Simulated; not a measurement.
# N_i (6-fold void) (0) in a 96-atom cell of Al3GaN4 (Pm), part 2 of 2

How does the lattice of Al3GaN4 (Pm) respond to N_i (6-fold void) at charge 0, and which states lie at the filling edge? The model is a cell of 96 host atoms with 1 N put in.

Plane-wave PAW DFT, PBEsol and r2SCAN; relaxation and single points of a defect supercell.

So far. Step 2 (Geometry, PBEsol): Among the atoms that came to bonding distance: N15–N97 1.37 Å (from 1.86).

## (3) Levels and charges at this geometry

Level of this step: plane-wave PAW DFT, PBEsol; single point of a neutral defect supercell on the structure relaxed with PBEsol.

Defect states can disperse in a cell of this size, so the energy is taken again at a 2×2×2 shifted mesh, on the relaxed structure. This run also reports how far each state near the gap is spread, and the spin density at the nuclei.

The sampling is now a 2×2×2 shifted mesh.

File q0_M1.point/input.yaml:

```yaml
crystal:
  checkpoint: "../q0_M1.relax.run"
  host: checkpoint
basis:
  ecutwfc: 420
  xc_grid: 2
hamiltonian:
  xc: pbesol
kpoints:
  mp_grid: { grid: [2, 2, 2], shift: [0.5, 0.5, 0.5] }
magnetization:
  spin_polarized: true
  initial_magnetization: 1
  spin_locking: { lock_magnetization: hard }
scf:
  occupations: { method: fermi_dirac, width: 0.01 }
  max_iter: 100
output:
  forces: true
  eigenvalues: true
  charged_corrections:
    epsilon: [4.99, 4.79, 4.8]
    static_epsilon: [9.98, 8.63, 8.67]
    defect_position: [0.408744, 0.288057, 0.022429]
  eigenstates: { localisation: true }
  populations: true
  efg: {}
  band_densities: [{ bands: [v1, v1] }, { bands: [c1, c1] }]
  write_density: true
  write_potential: true
  volumetric_format: npy
  elf: true
checkpoint:
  read: "../q0_M1.relax.run"
  write: "../q0_M1.point.run"
  compress: false
  write_wavefunctions: false
  write_every: 100000
```

The run is started by

```
> dft run input.yaml --threads 4 --pin off --max-ram 14131MiB --backend cpu --events-out ev --progress --plain --runs-dir out
```

Numbers of over 12 decimals in the logs are rounded to 6 here.

Log:

```text
[...]
crystal.checkpoint: the structure is that of <dir>, a `relax` run, at its step 16: its result, under pbesol at a charge of 0 e; 97 atoms read, 0 with a starting moment; crystal.structure_sha256 for this input is
[...]
Crystal: 97 atoms, lattice volume = 1026.364 Å³
Basis set: ecut = 420 eV, 20007 PW (Γ), exchange–correlation on 144×128×150 points (8 copies of the dense FFT grid, shifted against one another)
Bands: 352, of which v1, the nominal top of the filled ones, is band 255 counted from 1 (254 counted from 0)
Symmetry: 1 space group operations
[...]
k-points: 4 of 8 (time reversal used)
[...]
Stability of the state it starts from, as read at its close in the collinear treatment: not read negative (Ritz values of 1 − χ₀K, real part plus size of imaginary part, from 0.98 to 1.1, by its mixing steps under no symmetry); [...]
Starting moments: Σ|m| = 1 μB on 97 of 97 sites; this step starts from the density that it was given
[...]
iter 1 solved again at ethr=4.77e-8 eV; its pass at ethr=3.10e-3 eV (dr2=2.43e-4 eV) is discarded
[...]
SCF iter   5: F=-82462.270368 eV  HF=-82462.270368 eV  |F-HF|=4.83e-8  |Δ(HF+E_count)|=   4.28e-9  Δρ=1.10e-6 (↑1.10e-6 ↓1.10e-6)  dr2=4.50e-8  dr2_m=5.32e-10  M=1.000 μB ∫|m|=1.080 μB  ethr=1.96e-11  ⟨swp⟩=10.0  Hψ=16684  notcnv=0
SCF 1 converged in 5 iterations: F = -82462.270368 eV  dr2 = 4.50e-8
[...]
SCF converged after 5 iterations
Magnetization: 1.0000 μB (255.0000 up, 254.0000 down)
Absolute magnetization: 1.0834 μB (∫|ρ↑−ρ↓|, with the PAW one-centre terms)
[...]
Per-site moments (μB) at R_I (Å): [(-0.00112693, 0.754558), (1.906225609901542e-5, 0.780731), (-8.707947652811711e-6, 0.778777), [... 94 left out ...]
Free energy (F): -82462.270368 eV
[...]
Internal energy: -82462.270368 eV  (E = F + TS)
E sigma→0 (E₀):  -82462.270368 eV
Fermi energy:    9.326959 (↑ 10.420240, ↓ 9.326959) eV
[...]
--- Forces (eV/Å), atoms counted from 1 ---
  atom   1  Al     0.00689630    -0.00390199    -0.00608175
  atom   2  Al    -0.00003461    -0.00238213     0.00015338
  [... 12 atoms left out ...]
  atom  15  N     -0.00449018     0.02462740    -0.00628756
  [... 8 atoms left out ...]
  atom  24  N      0.00058062     0.00099658    -0.00207629
  [... 6 atoms left out ...]
  atom  31  N     -0.00118361    -0.00938334    -0.00162807
  [... 22 atoms left out ...]
  atom  54  N      0.00429775     0.00435655     0.00424115
  [... 3 atoms left out ...]
  atom  58  Al    -0.01122273    -0.00528335     0.00690492
  [... 8 atoms left out ...]
  atom  67  Al    -0.00355231    -0.00361896    -0.00622408
  [... 2 atoms left out ...]
  atom  70  N     -0.00006212    -0.00193713    -0.00143280
  [... 3 atoms left out ...]
  atom  74  Al    -0.00287511    -0.00447297     0.00163757
  [... 22 atoms left out ...]
  atom  97  N      0.01545655    -0.01454228     0.00984918
  max |Σ_I F_I| component: 2.53e-4 eV/Å
--- PAW observables at the nuclei: V_zz in 10²¹ V/m², potentials from the cell's mean, atoms counted from 1 ---
  atom   1  Al V_zz =    +2.975592   η = 0.2216   by run symmetry: allowed
            electrostatic potential = -1232.342019 V   contact ρ = 10040.531398 e/Å³   contact ρ_s (e/Å³): all electrons -0.112524, valence -0.112941
  [... 26 lines on atoms farther from the defect left out ...]
  atom  15  N  V_zz =    -8.759519   η = 0.3755   by run symmetry: allowed
[...]
atom  24  N  V_zz =    +1.759811   η = 0.4512   by run symmetry: allowed
[...]
atom  31  N  V_zz =    -2.329464   η = 0.3523   by run symmetry: allowed
[...]
atom  54  N  V_zz =    -1.522663   η = 0.4563   by run symmetry: allowed
[...]
atom  58  Al V_zz =    +1.410138   η = 0.3778   by run symmetry: allowed
[...]
atom  67  Al V_zz =    +0.714094   η = 0.1009   by run symmetry: allowed
[...]
atom  70  N  V_zz =    -0.240983   η = 0.2593   by run symmetry: allowed
[...]
atom  74  Al V_zz =    +0.589422   η = 0.3372   by run symmetry: allowed
[...]
atom  97  N  V_zz =    -8.870957   η = 0.3140   by run symmetry: allowed
[...]
--- Band table (eV; the first three rows and the last of 8) ---
[...]
[... further k-points left out ...]
--- Löwdin populations: 97 sites ---
  site symbol       q [e]    m [muB]
     0     Al      1.8825    -0.0087
     1     Al      1.9113     0.0002
  [... 12 atoms left out ...]
    14      N      5.4654     0.2070
  [... 8 atoms left out ...]
    23      N      5.9338     0.0168
  [... 6 atoms left out ...]
    30      N      5.8556    -0.0023
  [... 22 atoms left out ...]
    53      N      6.0056     0.0039
  [... 3 atoms left out ...]
    57     Al      1.9244     0.0031
  [... 8 atoms left out ...]
    66     Al      1.9151     0.0014
  [... 2 atoms left out ...]
    69      N      6.0032     0.0003
  [... 3 atoms left out ...]
    73     Al      1.9107     0.0012
  [... 22 atoms left out ...]
    96      N      5.4691     0.5644
  spilling = 0.005559 (of n_electrons = 509.000000)
--- Band densities, each state counted as filled ---
  window                                       electrons  max residual (eV)  cut levels
  bands: [v1, v1]                    1.000000 + 1.000000             2.8e-4           0
  bands: [c1, c1]                    1.000000 + 1.000000             1.0e-4           0
```

The job ended after 2.4 min (4 threads of Intel Xeon Platinum 8488C (Sapphire Rapids), shared host; peak memory 6.9 GiB).

Under PBEsol at a 2×2×2 shifted mesh the largest force component on this structure is 0.02 eV/Å.

From eigenstates.tsv, first k-point; energies on the run's zero. The participation number counts the atoms that a state is spread over, of 97; bands count from 0.

| spin | band | energy (eV) | occupation | participation | largest share on | share |
| --- | --- | --- | --- | --- | --- | --- |
| down | 248 | 7.351 | 1.00 | 52.4 | N63 | 0.06 |
| down | 249 | 7.375 | 1.00 | 40.4 | N63 | 0.07 |
| down | 250 | 7.421 | 1.00 | 57.0 | N63 | 0.04 |
| down | 251 | 7.578 | 1.00 | 56.2 | N63 | 0.05 |
| down | 252 | 7.589 | 1.00 | 46.3 | N63 | 0.05 |
| down | 253 | 9.011 | 1.00 | 4.7 | N15 | 0.38 |
| down | 254 | 9.640 | 0.00 | 4.0 | N97 | 0.46 |
| down | 255 | 12.012 | 0.00 | 83.9 | N63 | 0.02 |
| down | 256 | 12.550 | 0.00 | 85.0 | Al26 | 0.02 |
| down | 257 | 12.682 | 0.00 | 71.8 | Ga28 | 0.04 |
| down | 258 | 12.812 | 0.00 | 61.9 | Ga12 | 0.05 |
| up | 249 | 7.369 | 1.00 | 41.1 | N63 | 0.07 |
| up | 250 | 7.414 | 1.00 | 56.7 | N63 | 0.04 |
| up | 251 | 7.570 | 1.00 | 57.4 | N63 | 0.04 |
| up | 252 | 7.583 | 1.00 | 43.7 | N63 | 0.05 |
| up | 253 | 8.732 | 1.00 | 4.8 | N97 | 0.39 |
| up | 254 | 8.834 | 1.00 | 4.7 | N15 | 0.39 |
| up | 255 | 12.002 | 0.00 | 83.6 | Ga12 | 0.02 |
| up | 256 | 12.535 | 0.00 | 85.3 | Al26 | 0.02 |
| up | 257 | 12.673 | 0.00 | 70.7 | Ga28 | 0.04 |
| up | 258 | 12.802 | 0.00 | 59.3 | Ga12 | 0.05 |
| up | 259 | 12.969 | 0.00 | 79.6 | Ga28 | 0.03 |

Under PBEsol at the first k-point of a 2×2×2 shifted mesh, the highest filled state is spin down, spread over 5 of 97 atoms, and the lowest empty one, 0.63 eV above it, is spin down, spread over 4 of 97 atoms.

Löwdin populations of the atoms near the centre, and their excess over far atoms of the same element, which can also hold differences between inequivalent host sites (the log counts sites from 0):

| atom | distance from the centre (Å) | electrons | excess |
| --- | --- | --- | --- |
| N97 | 1.42 | 5.469 | -0.473 |
| Al67 | 1.89 | 1.915 | 0.002 |
| N24 | 1.94 | 5.934 | -0.009 |
| Al58 | 1.95 | 1.924 | 0.011 |
| N54 | 2.14 | 6.006 | 0.063 |
| Al1 | 2.16 | 1.882 | -0.031 |
| N31 | 2.46 | 5.856 | -0.087 |
| Al74 | 2.47 | 1.911 | -0.003 |

The largest moments in the atoms' spheres: N97 0.26, N15 0.11, N29 0.03, N13 0.03, N8 0.01, N24 0.01 μB.

Contact couplings A = (2/3) μ0 ge μB gN μN ρs / (2S h), for each element's most abundant magnetic isotope:

| atom | isotope | distance from the centre (Å) | contact spin density (e/Å³) | A (MHz) |
| --- | --- | --- | --- | --- |
| Ga28 | 69Ga | 2.88 | 0.910 | 145.1 |
| Ga12 | 69Ga | 4.02 | 0.897 | 143.1 |
| Ga4 | 69Ga | 4.66 | 0.135 | 21.5 |
| Ga20 | 69Ga | 3.82 | 0.130 | 20.7 |
| Al1 | 27Al | 2.16 | -0.113 | -19.4 |
| Al58 | 27Al | 1.95 | -0.100 | -17.3 |
| N97 | 14N | 1.42 | 0.201 | 9.6 |
| Ga44 | 69Ga | 4.40 | -0.0456 | -7.3 |
| Al10 | 27Al | 4.20 | -0.0375 | -6.5 |
| N29 | 14N | 4.25 | 0.0978 | 4.7 |

Spin density in the ac plane at fractional y = 0.288, through the centre, with atoms of N and Al and Ga within 0.45 Å of it.

Values in units of 1e-2 e/Å³, 13 rows by 16 columns, each cell a mean:
```
 0.0  0.0  0.1  0.5  0.2  3.4  3.5  1.0  0.1  0.0  0.0  0.0  0.0  0.0  0.0  0.0
 0.3  0.8  0.4  2.7  1.7  0.1  0.4  0.1  0.4  0.3  0.0  0.0  0.0  0.0  0.0  0.0
 0.2  1.0  0.1  0.7  0.9  0.2  0.0  0.0  0.2  0.1  0.1  0.0  0.0  0.0  0.0  0.1
 0.0  0.0  0.0  0.0  0.1  0.2  0.0  0.0  0.0  0.0  0.0  0.0  0.0  0.1  0.0  0.0
 0.0  0.0  0.0  0.0  0.1  0.3  0.0  0.0  0.0  0.0  0.0  0.0  0.1  0.1  0.0  0.0
 0.0  0.0  0.0  0.0  0.0  0.0  0.0  0.0  0.0  0.0  0.0  0.0  0.0  0.0  0.0  0.0
 0.0  0.0  0.0  0.0  0.0  0.0  0.0  0.0  0.0  0.0  0.0  0.0  0.0  0.0  0.0  0.0
 0.0  0.0  0.0  0.0  0.0  0.0  0.0  0.0  0.0  0.0  0.0  0.0  0.0  0.0  0.0  0.0
 0.0  0.0  0.0  0.0  0.0  0.0  0.0  0.0  0.0  0.0  0.0  0.0  0.0  0.0  0.0  0.0
 0.0  0.0  0.0  0.0  0.1  0.1  0.0  0.0  0.0  0.0  0.0  0.0  0.0  0.0  0.0  0.0
 0.0  0.0  0.0  0.0  0.3  0.6  0.1  0.0  0.0  0.0  0.0  0.0  0.0  0.0  0.0  0.0
 0.0  0.0  0.0  0.0  0.2  0.4  0.1  0.0  0.0  0.1  0.0  0.0  0.0  0.0  0.0  0.0
 0.0  0.0  0.0 -0.1  0.3  1.9  1.8  0.6  0.1  0.0  0.0  0.0  0.0  0.0  0.0  0.0
```
Columns run along a (10.1 Å), rows up along c (10.8 Å). Atoms in or near the plane, at fractional coordinates: N at (0.06, 0.34), Al at (0.00, 0.66), Al at (0.50, 0.17), Ga at (0.75, 0.33), N at (0.56, 0.34), Al at (0.50, 0.67), Ga at (0.76, 0.83), N at (0.56, 0.83), N at (0.81, 0.66).

Valence density in the ac plane at fractional y = 0.288, through the centre, with atoms of N and Al and Ga within 0.45 Å of it. It is the smooth field of the valence electrons, not physical close to the nuclei.

Values in e/Å³, 13 rows by 16 columns, each cell a mean:
```
0.2 0.1 0.1 0.1 0.1 0.2 0.1 0.1 0.2 0.2 0.1 0.1 0.2 0.2 0.1 0.1
1.0 0.8 0.3 0.6 0.6 0.2 0.1 0.2 1.1 1.3 0.4 1.0 2.5 0.5 0.1 0.3
1.3 1.0 0.4 1.1 1.0 0.2 0.1 0.2 1.2 1.4 0.5 1.2 2.9 0.5 0.1 0.3
0.3 0.2 0.1 0.3 0.6 0.7 0.3 0.2 0.3 0.3 0.1 0.2 0.8 0.8 0.3 0.2
0.2 0.2 0.1 0.3 1.3 1.8 0.5 0.2 0.2 0.2 0.1 0.3 1.5 1.8 0.5 0.2
0.3 0.2 0.1 0.1 0.4 0.4 0.2 0.1 0.3 0.2 0.1 0.2 0.3 0.3 0.2 0.1
0.1 0.1 0.1 0.1 0.1 0.1 0.1 0.1 0.1 0.1 0.1 0.1 0.1 0.1 0.1 0.1
0.5 0.5 0.2 0.4 0.6 0.3 0.1 0.2 0.5 0.5 0.2 0.3 0.5 0.3 0.1 0.2
1.6 1.7 0.6 2.0 3.2 0.4 0.1 0.3 1.6 1.8 0.6 2.2 3.8 0.4 0.1 0.3
0.6 0.5 0.2 0.4 0.6 0.4 0.2 0.2 0.6 0.6 0.2 0.4 0.7 0.4 0.2 0.2
0.1 0.2 0.1 0.3 1.3 1.7 0.5 0.2 0.1 0.2 0.1 0.3 1.3 1.7 0.5 0.2
0.3 0.3 0.1 0.2 0.6 0.7 0.3 0.2 0.3 0.3 0.1 0.2 0.7 0.9 0.3 0.2
0.1 0.1 0.1 0.1 0.1 0.1 0.1 0.1 0.1 0.2 0.1 0.1 0.1 0.1 0.1 0.1
```
Columns run along a (10.1 Å), rows up along c (10.8 Å). Atoms in or near the plane, at fractional coordinates: N at (0.06, 0.34), Al at (0.00, 0.66), Al at (0.50, 0.17), Ga at (0.75, 0.33), N at (0.56, 0.34), Al at (0.50, 0.67), Ga at (0.76, 0.83), N at (0.56, 0.83), N at (0.81, 0.66).

Electrostatic potential energy in the ac plane at fractional y = 0.288, through the centre, with atoms of N and Al and Ga within 0.45 Å of it. With pseudopotentials it is smooth inside the atoms' cores, unlike the true potential.

Ten even steps from '0' (-16 eV) to '9' (12 eV), each cell a mean:
```
8899999999999888999999999998
7889998899999887899877899998
7679875578999975588632369998
3037731147999950057300038999
4148731137999961168410148999
7789853468998877799754579988
3579988877986334799998678864
3358999610574343489995005733
3368998510574333589985016743
4689988767897556899887679864
8999988889999889999888899998
9999999999999999999999999999
8999999999999889999999999998
7899987789998878999877899988
6458852136999864588522379998
3005720015899840067200158998
6127841126899961277310158999
7789976568998777899754689987
3478998755886334699998668863
4358998500573343489996005743
3368998622784333589986116743
5689988788997556899987789975
8999998899999889999988899998
9999999999999999999999999999
```
Columns run along a (10.1 Å; values clipped at the 3rd and 97th percentile), rows up along c (10.8 Å). Atoms in or near the plane, at fractional coordinates: N at (0.06, 0.34), Al at (0.00, 0.66), Al at (0.50, 0.17), Ga at (0.75, 0.33), N at (0.56, 0.34), Al at (0.50, 0.67), Ga at (0.76, 0.83), N at (0.56, 0.83), N at (0.81, 0.66).

## (4) Single point on the relaxed structure, r2SCAN

r2SCAN on the same structure is run to see how far the result rests on the functional, though not on the errors that semilocal functionals share; the sampling changes too, to one point at (¼, ¼, ¼), so differences hold both changes. This run also reports how far each state near the gap is spread, and the spin density at the nuclei.

The sampling is now one point at (¼, ¼, ¼).

File q0_M1.r2scan/input.yaml:

```yaml
crystal:
  checkpoint: "../q0_M1.relax.run"
  host: checkpoint
basis:
  ecutwfc: 500
  xc_grid: 2
hamiltonian:
  xc: r2scan
kpoints:
  mp_grid: { grid: [1, 1, 1], shift: [0.25, 0.25, 0.25] }
magnetization:
  spin_polarized: true
  initial_magnetization: 1
  spin_locking: { lock_magnetization: hard }
scf:
  occupations: { method: fermi_dirac, width: 0.01 }
  max_iter: 100
output:
  forces: true
  eigenvalues: true
  charged_corrections:
    epsilon: [4.99, 4.79, 4.8]
    static_epsilon: [9.98, 8.63, 8.67]
    defect_position: [0.408744, 0.288057, 0.022429]
  eigenstates: { localisation: true }
  populations: true
  efg: {}
checkpoint:
  write: "../q0_M1.r2scan.run"
  compress: false
  write_wavefunctions: false
  write_every: 100000
```

Log:

```text
[...]
Warning: This run holds its total moment fixed (magnetization.spin_locking.lock_magnetization: hard) and mixes its density by anderson or broyden (scf.mixing.algorithm, typed or taken by auto). [...]
[...]
Crystal: 97 atoms, lattice volume = 1026.364 Å³
Basis set: ecut = 500 eV, 25977 PW (Γ), exchange–correlation on 150×144×160 points (8 copies of the dense FFT grid, shifted against one another)
Bands: 352, of which v1, the nominal top of the filled ones, is band 255 counted from 1 (254 counted from 0)
Symmetry: 1 space group operations
[...]
k-points: 1
[...]
Starting moments: Σ|m| = 1 μB on 1 of 97 sites
[...]
atom  74  Al V_zz =    +0.603491   η = 0.3267   by run symmetry: allowed
[...]
atom  97  N  V_zz =    -9.649555   η = 0.2446   by run symmetry: allowed
[...]
--- Band table (eV) ---
[...]
--- Löwdin populations: 97 sites ---
  site symbol       q [e]    m [muB]
     0     Al      1.8079    -0.0122
     1     Al      1.8381     0.0001
[...]
14      N      5.5248     0.2033
[...]
23      N      6.0041     0.0147
[...]
30      N      5.9264    -0.0029
[...]
53      N      6.0749     0.0038
[...]
57     Al      1.8488    -0.0023
  [... 8 atoms left out ...]
    66     Al      1.8406     0.0001
  [... 2 atoms left out ...]
    69      N      6.0720     0.0002
  [... 3 atoms left out ...]
    73     Al      1.8371     0.0001
  [... 22 atoms left out ...]
    96      N      5.4904     0.6263
  spilling = 0.006019 (of n_electrons = 509.000000)
[key lines of the parts left out:]
SCF converged after 14 iterations
Magnetization: 1.0000 μB (255.0000 up, 254.0000 down)
Free energy (F): -83921.798289 eV
Fermi energy:    9.519453 (↑ 10.602687, ↓ 9.519453) eV
```

Run time: 79 s. Hardware: 4 threads; peak memory 4.8 GiB.

Under r2SCAN at one point at (¼, ¼, ¼) the largest force component on this structure is 0.16 eV/Å, so it isn't at rest in these settings.

Under r2SCAN at one point at (¼, ¼, ¼), the highest filled state is spin down, spread over 5 of 97 atoms, and the lowest empty one, 1.19 eV above it, is spin down, spread over 4 of 97 atoms.

The largest moments in the atoms' spheres: N97 0.29, N15 0.11, N29 0.03, N13 0.03, N8 0.01, N24 0.01 μB.

Isotropic hyperfine couplings from the contact spin densities (Fermi contact term with core polarisation, no dipolar part), the largest:

| atom | isotope | distance from the centre (Å) | contact spin density (e/Å³) | A (MHz) |
| --- | --- | --- | --- | --- |
| Ga28 | 69Ga | 2.88 | 0.940 | 149.8 |
| Ga12 | 69Ga | 4.02 | 0.917 | 146.1 |
| N97 | 14N | 1.42 | 0.617 | 29.5 |
| Al1 | 27Al | 2.16 | -0.140 | -24.3 |
| Al58 | 27Al | 1.95 | -0.138 | -23.9 |

From the caveats of place-levels on the PBEsol run of this state at a 2×2×2 shifted mesh, each cut to its opening words:

- charge 0 (1 μB): its displacements don't fall off away from the defect: farther atoms stand 0.022 Å off the host's places
- charge 0 (1 μB): flagged: stability check not made

## (5) Summary of results

```
charge                                                                     : 0
total moment                                                               : 1.00 μB, locked in the input
energy gained in the first finished relaxation of this state as set up     : 6.86 eV, from the start as set up
largest displacement from the places given at the start (PBEsol)           : 1.42 Å
neighbours of N97 (PBEsol)                                                 : N 1.37, Al 1.83, Al 1.84, Ga 2.61, Ga 2.62, N 2.65 Å
highest filled state at the first k-point (PBEsol, 2×2×2 shifted mesh)     : spin down, spread over 5 of 97 atoms
lowest empty state at the first k-point (PBEsol, 2×2×2 shifted mesh)       : 0.63 eV above it, spin down, spread over 4 of 97 atoms
largest contact hyperfine coupling (PBEsol, 2×2×2 shifted mesh)            : 145 MHz (69Ga, Ga28)
highest filled state at the first k-point (r2SCAN, one point at (¼, ¼, ¼)) : spin down, spread over 5 of 97 atoms
lowest empty state at the first k-point (r2SCAN, one point at (¼, ¼, ¼))   : 1.19 eV above it, spin down, spread over 4 of 97 atoms
```

What this shows: At charge 0 the cell relaxes by 6.86 eV from its start (a figure that depends in part on that start) in its first finished relaxation; after the last one (PBEsol) atoms stand up to 1.42 Å from the places given at the start; at the first k-point (PBEsol, 2×2×2 shifted mesh) the highest filled state is spread over 5 of 97 atoms and the lowest empty one lies 0.63 eV above it. place-levels (PBEsol) holds charge 0 at 1 μB, and puts (+1/0) at 1.30 eV and (0/−1) at 2.07 eV above the valence top, with a gap of 3.48 eV. The energy fell by 6.858 eV from the randomly displaced start; against the sites as typed, N97 ends farthest off, by 1.42 Å, once the mean shift is taken out. N97 ends 1.42 Å from where it was put, so the defect's name tells the start alone. What this leaves open (PBEsol results): PBEsol makes the gap too small and tends to spread out bound carriers.

[Logs are printed without paths, hosts, clocks, repeated set-up lines and the standing remarks that a program may print on its own settings, such as how far it seeks lower states.]

[Hosts, paths, dates, database ids (printed as entryN), source tags and the programs' standing remarks are cut or masked in the printed files.]

[A defect's name tells the site on which it was built; relaxed atoms can leave that site.]

[For some hosts the program warned that the k-mesh of the response run may be too coarse for force constants and the static dielectric constant; such warnings are not shown here.]
